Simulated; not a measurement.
# In2O3: muon and muonium states

Aim: the sites at which an implanted muon comes to rest in In2O3, and what a muon-spin experiment would see there. The muon is a hydrogen atom in the runs.

Method: DFT, PBE, plane-wave PAW, PAW set soft_2, spin-polarised where the cell is neutral, scalar-relativistic.

## (1) The structure

The cell holds 21 atoms: 8 In, 12 O and 1 H. Cell: a = 5.487 Å, b = 5.782 Å, c = 9.504 Å, α = 74.1°, β = 90.0°, γ = 61.7°. It derives from In2O3. Nearest the centre at fractional (0.007, 0.004, -0.004): H21 at 0.00 Å, In2 at 2.05 Å, In5 at 2.09 Å, O18 at 2.23 Å, O13 at 2.25 Å, O15 at 2.27 Å, O10 at 2.30 Å, O20 at 2.32 Å. The cell carries charge +1.

## (2) Start at (0.007, 0.004, -0.004), cell charge +1

The muon is put into a void, 2.05 Å from the nearest atom. The cell has one electron fewer, as for a bare positive muon.

input.yaml

```yaml
crystal:
  lattice:
    - [2.7435, 4.75188139, 0.0]
    - [0.0, 3.16792093, -4.83666667]
    - [-8.2305, 4.75188139, 0.0]
  atoms:
    - { symbol: In, position: [0.285965, 0.42807, 0.428655] }
    - { symbol: In, position: [0.785965, 0.42807, 0.928655] }
    - { symbol: In, position: [0.964035, 0.07193, 0.321345] }
    - { symbol: In, position: [0.464035, 0.07193, 0.821345] }
    - { symbol: In, position: [0.214035, 0.57193, 0.071345] }
    - { symbol: In, position: [0.714035, 0.57193, 0.571345] }
    - { symbol: In, position: [0.535965, 0.92807, 0.178655] }
    - { symbol: In, position: [0.035965, 0.92807, 0.678655] }
    - { symbol: O, position: [0.423, 0.75, 0.375] }
    - { symbol: O, position: [0.923, 0.75, 0.875] }
    - { symbol: O, position: [0.976, 0.75, 0.226] }
    - { symbol: O, position: [0.476, 0.75, 0.726] }
    - { symbol: O, position: [0.476, 0.75, 0.024] }
    - { symbol: O, position: [0.976, 0.75, 0.524] }
    - { symbol: O, position: [0.077, 0.25, 0.125] }
    - { symbol: O, position: [0.577, 0.25, 0.625] }
    - { symbol: O, position: [0.524, 0.25, 0.274] }
    - { symbol: O, position: [0.024, 0.25, 0.774] }
    - { symbol: O, position: [0.024, 0.25, 0.476] }
    - { symbol: O, position: [0.524, 0.25, 0.976] }
    - { symbol: H, position: [0.00722, 0.00414, -0.00367] }
total_charge: 1
kpoints:
  mp_grid: { grid: [2, 2, 1] }
scf:
  lower_state_search: "off"
  occupations: { method: fermi_dirac, width: 0.02 }
hamiltonian:
  xc: pbe
output:
  efg:
    contact_densities: true
    quadrupole_moments_barn: { In: 0.772, O: -0.02558 }
  forces: true
# [... lines on directions and stored grids left out ...]
relax:
  f_tol: 0.03
  max_steps: 35
```

Run with:

```console
$ dft run input.yaml --threads 4 --pin off --max-ram 8192MiB --backend cpu --events-out ev --progress --plain --runs-dir out
```

Numbers of over 12 decimals in the logs are rounded to 6 here.

The program printed:

```text
In: output.efg is read without spin–orbit coupling, which moves field gradients at and beside such atoms by some per cent and up to a factor of two; PAW files take it under magnetization.noncollinear and magnetization.spin_orbit
Engine: dft, aarch64-unknown-linux-gnu
Pseudopotentials: kind: paw
Pseudopotential: In, paw, valence charge 13, recommended cutoff 420 eV (normal), In.paw
Pseudopotential: O, paw, valence charge 6, recommended cutoff 420 eV (normal), O.paw
Pseudopotential: H, paw, valence charge 1, recommended cutoff 420 eV (normal), H.paw
Functional definition: PBE
  parameter kappa = 0.804
  parameter beta = 0.066725
  exchange = pbe_x(kappa = kappa, mu = beta*pi^2/3)
  correlation = pbe_c(beta = beta)
Crystal: 21 atoms, lattice volume = 252.218 Å³
Basis set: ecut = 420 eV, 4921 PW (Γ), exchange–correlation on 80×80×128 points (8 copies of the dense FFT grid, shifted against one another)
Bands: 109, of which v1, the nominal top of the filled ones, is band 88 counted from 1 (87 counted from 0)
Symmetry: 1 space group operations
Space group: P1 (ITA 1), of the structure as read, at distance tolerance 6.3e-5 Å
k-points: 4
Non-local potential: In, projectors of the file, l = 0: 2, l = 1: 2, l = 2: 2, l = 3: 2
Non-local potential: O, projectors of the file, l = 0: 2, l = 1: 2, l = 2: 1
Non-local potential: H, projectors of the file, l = 0: 2, l = 1: 1
PAW form: soft (Blöchl's): semilocal exchange-correlation on the pseudo side does not see the compensation charge
PAW one-centre angular grid: In, 590 points (default); XC on 64 Gauss nodes
PAW one-centre angular grid: O, 110 points (default); XC on 64 Gauss nodes
PAW one-centre angular grid: H, 110 points (default); XC on 64 Gauss nodes
Initial density: superposition of atomic densities (neutral atoms scaled as one to the charged cell's electrons: chi_scale 0, normalization atom), corrected by the library's trained network
Initial wavefunctions: pseudopotential atomic-orbital guess
Functional: x = pbe(κ = 0.804, μ = 0.219515), c = pbe(β = 0.066725)
SCF iter   1: F=—  HF=-51616.140960 eV  |F-HF|=—  |Δ(HF+E_count)|=         —  Δρ=2.59e-2  dr2=2.86e0  ethr=1.77e-3  ⟨swp⟩=6.0  Hψ=1739  notcnv=0  defer=6
preconditioner: auto → Resta (q_TF=auto, 2.569 Å⁻¹)  ε∞=4.6  [insulator: Δε(μ)=0.871 eV  Ē_g=16.425 eV  σ=0.020 eV  W_gap=1.00  n_scr=68 (ndim 8)  ℏωp=31.0 eV  f_vac=0.015  D(μ)=0.00/eV (n_scr^D=0)  ε∞_Penn≈4.6]
SCF iter   2: F=—  HF=-51615.415329 eV  |F-HF|=—  |Δ(HF+E_count)|=   7.26e-1  Δρ=1.01e-2  dr2=3.93e-1  ethr=1.63e-3  ⟨swp⟩=2.8  Hψ=538  notcnv=0  defer=53
SCF iter   3: F=—  HF=-51615.306625 eV  |F-HF|=—  |Δ(HF+E_count)|=   1.09e-1  Δρ=3.71e-3  dr2=2.78e-2  ethr=2.23e-4  ⟨swp⟩=3.8  Hψ=750  notcnv=0  defer=53
[...]
E sigma→0 (E₀):  -51618.867696 eV
Fermi energy:    9.715750 eV
[...]
--- Forces (eV/Å), atoms counted from 1 ---
  atom   1  In     0.00030129     0.00039355     0.00005560
  atom   2  In    -0.00066800    -0.00012022     0.00052704
  atom   3  In    -0.00034970     0.00072690     0.00013179
  atom   4  In    -0.00181576    -0.00119339    -0.00035337
  atom   5  In    -0.00033320     0.00067375     0.00233513
  atom   6  In     0.00079467    -0.00093543     0.00047381
  atom   7  In    -0.00179169     0.00235732    -0.00099832
  atom   8  In     0.00259569    -0.00102342     0.00014819
[...]
atom  18  O      0.00030581     0.00017123     0.00084303
  atom  19  O     -0.00039290     0.00040043    -0.00017361
  atom  20  O      0.00049105     0.00047017    -0.00065045
  atom  21  H      0.00078114     0.00025175    -0.00105902
  max |Σ_I F_I| component: 4.72e-5 eV/Å
--- PAW observables at the nuclei: V_zz in 10²¹ V/m², potentials from the cell's mean, atoms counted from 1 ---
[...]
atom  20  O  V_zz =    -4.977452   η = 0.2341   by run symmetry: allowed   C_q = +3.0787 MHz
            electrostatic potential = -627.649153 V   contact ρ = 2157.740538 e/Å³
  atom  21  H  V_zz =    +2.811680   η = 0.1312   by run symmetry: allowed
            electrostatic potential = -44.261011 V   contact ρ = 2.825407 e/Å³
--- Band table (eV) ---
  k-point 0: bands = [... 84 lower, 8.9711, 8.9915, 9.0669, 9.0927, 10.3309, 13.9227, 14.0467, 14.6594, ... 17 higher]
  k-point 1: bands = [... 84 lower, 8.8891, 8.9372, 8.9906, 9.0577, 13.3531, 13.5128, 14.1950, 14.5062, ... 17 higher]
  k-point 2: bands = [... 84 lower, 8.8472, 8.8886, 8.9545, 8.9654, 13.7114, 13.7391, 14.6347, 14.8420, ... 17 higher]
  k-point 3: bands = [... 84 lower, 8.8382, 8.8853, 8.8962, 9.0109, 13.6591, 13.7226, 14.5462, 14.8311, ... 17 higher]
--- Relaxed structure (14 steps of the walk, 14 accepted, 0 SCFs on fresh bases) ---
  F+E_penalty+E_count = -51618.86769588 eV   max|allowed force component| = 2.594e-3 eV/Å
  atoms:
    - { symbol: In, position: [0.278503, 0.431034, 0.428574] }
    - { symbol: In, position: [0.765007, 0.435580, 0.925064] }
    - { symbol: In, position: [0.952492, 0.073204, 0.327821] }
    - { symbol: In, position: [0.468508, 0.099093, 0.806716] }
    - { symbol: In, position: [0.183807, 0.557335, 0.079830] }
    - { symbol: In, position: [0.709216, 0.576581, 0.567718] }
    - { symbol: In, position: [0.523505, 0.935980, 0.184151] }
    - { symbol: In, position: [0.042039, 0.920375, 0.682643] }
    - { symbol: O, position: [0.407410, 0.755054, 0.374779] }
    - { symbol: O, position: [0.899862, 0.756382, 0.878528] }
    - { symbol: O, position: [0.958227, 0.751579, 0.230616] }
    - { symbol: O, position: [0.480338, 0.750573, 0.727661] }
    - { symbol: O, position: [0.409945, 0.783519, 0.023755] }
    - { symbol: O, position: [0.978946, 0.741879, 0.530475] }
    - { symbol: O, position: [0.047956, 0.254755, 0.125159] }
    - { symbol: O, position: [0.589344, 0.255289, 0.617416] }
    - { symbol: O, position: [0.511982, 0.254984, 0.273025] }
    - { symbol: O, position: [0.038138, 0.218223, 0.792307] }
    - { symbol: O, position: [0.024784, 0.247011, 0.482426] }
    - { symbol: O, position: [0.502643, 0.258327, 0.976866] }
    - { symbol: H, position: [0.234567, -0.052616, -0.039200] }
[key lines of the parts left out:]
SCF converged after 5 iterations
Free energy (F): -51618.867696 eV
```

The job ended after 33 s (4 threads of Arm Neoverse V1, shared host; peak memory 0.77 GiB).

Step by step:

```
step  energy less that of the first step (eV)  largest force component (eV/Å)
   1                                   0.0000                          1.1478
   2                                  -0.4242                          0.8992
   3                                  -0.7567                          1.5358
   4                                  -1.2567                          1.9129
   5                                  -1.9570                          1.8451
   6                                  -2.7504                          1.3281
   7                                  -3.2297                          2.3921
   8                                  -3.5147                          0.4596
   9                                  -3.5488                          0.2016
  10                                  -3.5635                          0.0816
  11                                  -3.5663                          0.0458
  12                                  -3.5666                          0.0348
  13                                  -3.5669                          0.0323
  14                                  -3.5670                          0.0026
```

The atoms that moved most (Å):

```
atom      dx      dy      dz  length
 H21   0.916   0.732   0.275   1.204
 O13  -0.179  -0.209  -0.162   0.319
 In5  -0.153  -0.150   0.071   0.225
 O18  -0.112   0.054   0.154   0.197
 In4   0.133   0.038  -0.131   0.191
 O15  -0.081  -0.122  -0.023   0.148
 O10  -0.093  -0.073  -0.031   0.122
 O16   0.096   0.039  -0.026   0.107
```

Final coordinates:

```
In O H
1.0
     2.74350    4.75188    0.00000
     0.00000    3.16792   -4.83667
    -8.23050    4.75188    0.00000
In O H
8 12 1
Direct
  0.27850 0.43103 0.42857
  0.76501 0.43558 0.92506
  0.95249 0.07320 0.32782
  0.46851 0.09909 0.80672
  0.18381 0.55734 0.07983
  0.70922 0.57658 0.56772
  0.52350 0.93598 0.18415
  0.04204 0.92038 0.68264
  0.40741 0.75505 0.37478
  0.89986 0.75638 0.87853
  0.95823 0.75158 0.23062
  0.48034 0.75057 0.72766
  0.40995 0.78352 0.02376
  0.97895 0.74188 0.53048
  0.04796 0.25476 0.12516
  0.58934 0.25529 0.61742
  0.51198 0.25498 0.27302
  0.03814 0.21822 0.79231
  0.02478 0.24701 0.48243
  0.50264 0.25833 0.97687
  0.23457 0.94738 0.96080
```

Nearest to the muon at the end: O 1.00 Å, O 1.79 Å, In 2.22 Å, In 2.38 Å, O 2.54 Å, In 2.62 Å. The second moment of the nuclear dipoles gives a zero-field width Δ of 0.340 μs⁻¹.

## (3) Start at (0.007, 0.004, -0.004), neutral cell

The muon is put into a void, 2.05 Å from the nearest atom. The cell keeps the electron, as for muonium.

Changes to input.yaml since step 2:

```diff
@@ -26,4 +26,5 @@
     - { symbol: O, position: [0.524, 0.25, 0.976] }
-    - { symbol: H, position: [0.00722, 0.00414, -0.00367] }
-total_charge: 1
+    - { symbol: H, position: [0.00722, 0.00414, -0.00367], spin: 0.8 }
+magnetization:
+  spin_polarized: true
 kpoints:
```

The program printed:

```text
[...]
Crystal: 21 atoms, lattice volume = 252.218 Å³
Basis set: ecut = 420 eV, 4921 PW (Γ), exchange–correlation on 80×80×128 points (8 copies of the dense FFT grid, shifted against one another)
Bands: 110, of which v1, the nominal top of the filled ones, is band 89 counted from 1 (88 counted from 0)
Symmetry: 1 space group operations
[...]
k-points: 4
[...]
Starting moments: Σ|m| = 0.8 μB on 1 of 21 sites
[...]
SCF iter   1: F=—  HF=-51607.960089 eV  |F-HF|=—  |Δ(HF+E_count)|=         —  Δρ=3.68e-2 (↑3.68e-2 ↓3.60e-2)  dr2=9.15e0  dr2_m=2.07e-2  M=0.706 μB ∫|m|=0.754 μB  β_m=0.30  ethr=3.10e-3  ⟨swp⟩=6.0  Hψ=3298  notcnv=0  defer=3
[...]
spin=Collinear: Resta preconditioning applied to the charge; magnetization (m = ρ↑ − ρ↓) channel mixes plain (no charge-response kernel on spin).
[...]
- { symbol: In, position: [0.466071, 0.109250, 0.803165] }
    - { symbol: In, position: [0.179806, 0.559051, 0.079978] }
    - { symbol: In, position: [0.712746, 0.573812, 0.568228] }
    - { symbol: In, position: [0.521839, 0.937191, 0.183683] }
    - { symbol: In, position: [0.045256, 0.916254, 0.684632] }
    - { symbol: O, position: [0.408677, 0.755611, 0.375586] }
    - { symbol: O, position: [0.897607, 0.755725, 0.878836] }
    - { symbol: O, position: [0.957613, 0.751760, 0.232182] }
    - { symbol: O, position: [0.481469, 0.750381, 0.725922] }
    - { symbol: O, position: [0.405968, 0.782650, 0.024439] }
    - { symbol: O, position: [0.981816, 0.740272, 0.530757] }
    - { symbol: O, position: [0.046282, 0.255082, 0.126285] }
    - { symbol: O, position: [0.597730, 0.250534, 0.612982] }
    - { symbol: O, position: [0.511613, 0.256199, 0.272439] }
    - { symbol: O, position: [0.034942, 0.218316, 0.791560] }
    - { symbol: O, position: [0.029297, 0.244821, 0.483808] }
    - { symbol: O, position: [0.498333, 0.258305, 0.979636] }
    - { symbol: H, position: [0.235822, -0.050609, -0.040461] }
[key lines of the parts left out:]
SCF converged after 8 iterations
Magnetization: -0.0000 μB (88.5000 up, 88.5000 down)
Free energy (F): -51607.066691 eV
Fermi energy:    13.353503 eV
```

It took 75 s on 4 threads; peak memory 0.85 GiB; 4.8 min of CPU time.

Step by step:

```
step  energy less that of the first step (eV)  largest force component (eV/Å)
   1                                   0.0000                          0.4753
   2                                  -0.0457                          0.1908
   3                                  -0.0815                          0.1945
   4                                  -0.1427                          0.2650
   5                                  -0.2200                          0.2562
   6                                  -0.2866                          0.3153
   7                                  -0.4518                          0.6190
   8                                  -0.9808                          1.8980
   9                                  -0.7066                          8.1128
  10                                  -1.4080                          0.9127
  11                                  -1.4617                          0.3559
  12                                  -1.4791                          0.2913
  13                                  -1.4948                          0.0470
  14                                  -1.4959                          0.0206
```

Relaxation step 9 was tried and not accepted.

The atoms that moved most (Å):

```
atom      dx      dy      dz  length
 H21   0.930   0.738   0.265   1.216
 O13  -0.196  -0.227  -0.158   0.339
 In4   0.155   0.042  -0.181   0.242
 In5  -0.165  -0.162   0.062   0.240
 O18  -0.115   0.035   0.153   0.194
 O16   0.156   0.043  -0.003   0.162
 O15  -0.095  -0.124  -0.025   0.158
 O10  -0.101  -0.084  -0.028   0.135
```

The relaxed structure:

```xyz
21
Lattice="2.7435 4.7519 0.0000 0.0000 3.1679 -4.8367 -8.2305 4.7519 0.0000" Properties=species:S:1:pos:R:3 pbc="T T T"
In   -2.7559    4.7305   -2.0789
In   -5.5244    9.3966   -2.0994
In   -0.0975    6.3220   -0.3660
In   -5.3318    6.3774   -0.5284
In   -0.1650    3.0055   -2.7039
In   -2.7214    7.9048   -2.7753
In   -0.0801    6.3215   -4.5329
In   -5.5107    6.3710   -4.4316
O    -1.9701    6.1204   -3.6546
O    -4.7707   10.8355   -3.6552
O     0.7162    8.0353   -3.6360
O    -4.6538    8.1145   -3.6293
O     0.9126    4.5246   -3.7854
O    -1.6748    9.5327   -3.5804
O    -0.9124    1.6281   -1.2337
O    -3.4053    6.5468   -1.2118
O    -0.8387    4.5373   -1.2391
O    -6.4191    4.6190   -1.0559
O    -3.9016    3.2138   -1.1841
O    -6.6957    7.8414   -1.2493
H     0.9800    0.7680    0.2448
```

Nearest to the muon at the end: O 1.00 Å, O 1.79 Å, In 2.24 Å, In 2.40 Å, O 2.55 Å, In 2.61 Å. The cell's moment is 0.00 μB: the start moment was lost and the run ended unpolarised, so it gives no muonium coupling; whether a polarised solution lies lower at this site wasn't tested.

## (4) Start at (0.283, 0.740, 0.322), cell charge +1

The muon is put 0.95 Å from its nearest atom, a rough guess at a bonding site. The cell has one electron fewer, as for a bare positive muon.

Changes to input.yaml since step 3:

```diff
@@ -26,5 +26,4 @@
     - { symbol: O, position: [0.524, 0.25, 0.976] }
-    - { symbol: H, position: [0.00722, 0.00414, -0.00367], spin: 0.8 }
-magnetization:
-  spin_polarized: true
+    - { symbol: H, position: [0.28278, 0.73966, 0.32219] }
+total_charge: 1
 kpoints:
@@ -41,3 +40,2 @@
   forces: true
-# [... lines on directions and stored grids left out ...]
 relax:
```

The program printed:

```text
[...]
Crystal: 21 atoms, lattice volume = 252.218 Å³
Basis set: ecut = 420 eV, 4921 PW (Γ), exchange–correlation on 80×80×128 points (8 copies of the dense FFT grid, shifted against one another)
Bands: 109, of which v1, the nominal top of the filled ones, is band 88 counted from 1 (87 counted from 0)
Symmetry: 1 space group operations
[...]
k-points: 4
[...]
SCF iter   1: F=—  HF=-51617.005432 eV  |F-HF|=—  |Δ(HF+E_count)|=         —  Δρ=1.45e-2  dr2=4.82e-1  ethr=1.77e-3  ⟨swp⟩=6.0  Hψ=1861  notcnv=0  defer=6
[...]
SCF iter   7: F=-51616.812788 eV  HF=-51616.812789 eV  |F-HF|=5.02e-7  |Δ(HF+E_count)|=   3.10e-5  Δρ=6.89e-5  dr2=1.22e-5  ethr=1.28e-8  ⟨swp⟩=5.0  Hψ=1395  notcnv=0
SCF 1 converged in 7 iterations: F = -51616.812788 eV  dr2 = 1.22e-5
[...]
- { symbol: In, position: [0.951048, 0.067123, 0.319608] }
    - { symbol: In, position: [0.446028, 0.088011, 0.818055] }
    - { symbol: In, position: [0.192973, 0.603934, 0.068457] }
    - { symbol: In, position: [0.707947, 0.564747, 0.582604] }
    - { symbol: In, position: [0.519060, 0.973845, 0.162718] }
    - { symbol: In, position: [0.026053, 0.921022, 0.681535] }
    - { symbol: O, position: [0.452581, 0.729940, 0.364796] }
    - { symbol: O, position: [0.899666, 0.764494, 0.876514] }
    - { symbol: O, position: [0.960275, 0.760032, 0.229878] }
    - { symbol: O, position: [0.461835, 0.764165, 0.724131] }
    - { symbol: O, position: [0.464311, 0.768200, 0.023826] }
    - { symbol: O, position: [0.972663, 0.741230, 0.523180] }
    - { symbol: O, position: [0.069475, 0.262920, 0.131433] }
    - { symbol: O, position: [0.566117, 0.256500, 0.621259] }
    - { symbol: O, position: [0.507014, 0.284696, 0.274112] }
    - { symbol: O, position: [0.00848151, 0.251613, 0.777408] }
    - { symbol: O, position: [0.00603447, 0.234059, 0.477726] }
    - { symbol: O, position: [0.497987, 0.283093, 0.968885] }
    - { symbol: H, position: [0.539021, 0.569622, 0.326392] }
[key lines of the parts left out:]
SCF converged after 7 iterations
Free energy (F): -51618.867503 eV
Fermi energy:    9.725947 eV
```

Wall time 22 s (4 threads); peak memory 0.76 GiB; 78 s of CPU time.

Relaxation path:

```
step  energy less that of the first step (eV)  largest force component (eV/Å)
   1                                   0.0000                          3.8570
   2                                  -1.3899                          0.7386
   3                                  -1.5143                          0.3336
   4                                  -1.5822                          0.4737
   5                                  -1.6808                          1.1619
   6                                  -1.8014                          1.0880
   7                                  -1.9502                          0.6990
   8                                  -2.0395                          0.2930
   9                                  -2.0537                          0.0488
  10                                  -2.0541                          0.0563
  11                                  -2.0547                          0.0138
```

The atoms that moved most (Å):

```
atom      dx      dy      dz  length
 H21   0.668   0.699   0.822   1.270
 In7   0.085  -0.011  -0.221   0.237
 In1  -0.150  -0.154   0.094   0.234
  O9   0.165   0.029   0.097   0.194
 O17  -0.048   0.030  -0.168   0.177
 O20  -0.013  -0.053  -0.160   0.169
 O19  -0.063  -0.128   0.077   0.162
 In5  -0.034  -0.012  -0.155   0.159
```

Nearest to the muon at the end: O 0.99 Å, O 1.93 Å, In 2.28 Å, In 2.38 Å, O 2.48 Å, In 2.59 Å. The second moment of the nuclear dipoles gives a zero-field width Δ of 0.330 μs⁻¹.

[end of part 1 of 2]

[Logs are printed without paths, hosts, clocks, repeated set-up lines and the standing remarks that a program may print on its own settings, such as how far it seeks lower states.]

[Hosts, paths, dates, database ids (printed as entryN), source tags and the programs' standing remarks are cut or masked in the printed files.]
